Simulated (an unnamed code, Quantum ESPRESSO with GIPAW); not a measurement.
# Boron: working out the 11B quadrupolar coupling

A plane-wave PAW calculation (PBEsol, the unnamed code) gives this electric field gradient, in 10²¹ V/m² and Cartesian axes, at one B site of Boron (atom 1; 7 B neighbours; site symmetry m):

```
     -0.2301        0.0000        0.0000
      0.0000        0.7711        0.2444
      0.0000        0.2444       -0.5411
```

11B has spin 3/2, Q = 0.04059 barn and |γ|/2π = 13.6630 MHz/T. The cell is the R-3m form of a database entry, atoms relaxed, static and at 0 K. 

**Task.** Find C_Q, η_Q and ν_Q, and the shift and width of the central transition under fast MAS at 11.7 T and 16.4 T.

1. The tensor is symmetric and traceless. Its eigenvalues, ordered by size, are V_xx = -0.2301, V_yy = -0.5851 and V_zz = 0.8151.

2. η_Q = (V_xx − V_yy)/V_zz = 0.436.

3. C_Q = eQV_zz/h. One unit of 10²¹ V/m² with one barn gives 24.18 MHz, so C_Q = 24.18 × 0.04059 × 0.8151 = 0.800 MHz. A spectrum shows its size, not its sign.

4. ν_Q = 3C_Q/[2I(2I−1)] = 0.400 MHz in size, and P_Q = |C_Q|√(1 + η²/3) = 0.825 MHz.

5. The resonances lie at ν0 = 159.86 and 224.07 MHz, so ν_Q/ν0 is 0.003 at most and second order holds. The centre of gravity moves by δ_Q = −(3/40)(P_Q/ν0)² F × 10⁶ ppm, with F = [I(I+1) − 3/4]/[I²(2I−1)²] = 0.3333: -0.666 ppm at 11.7 T and -0.339 ppm at 16.4 T.

6. Summing the second-order term over orientations gives a full width of 1.54 ppm (0.25 kHz) and 0.785 ppm (0.18 kHz). In ppm both fall as 1/B²: (11.7/16.4)² = 0.509. The spinning rate must pass the static width for this shape to show cleanly.

Measured cost: 2 s on 4 threads of Arm Neoverse V2, shared host (unnamed code, SCF and fields at the nuclei, PBEsol, B, 12 atoms, k-mesh 5×5×5, cutoff 420 eV).

[Banner, clock, file and message-heading lines were taken out of the pw.x and gipaw.x logs.]

[Logs are printed without paths, hosts, clocks, repeated set-up lines and the standing remarks that a program may print on its own settings, such as how far it seeks lower states.]

[Hosts, paths, dates, database ids (printed as entryN), source tags and the programs' standing remarks are cut or masked in the printed files.]

[This study's Quantum ESPRESSO runs used a patched development version (8.0dev).]
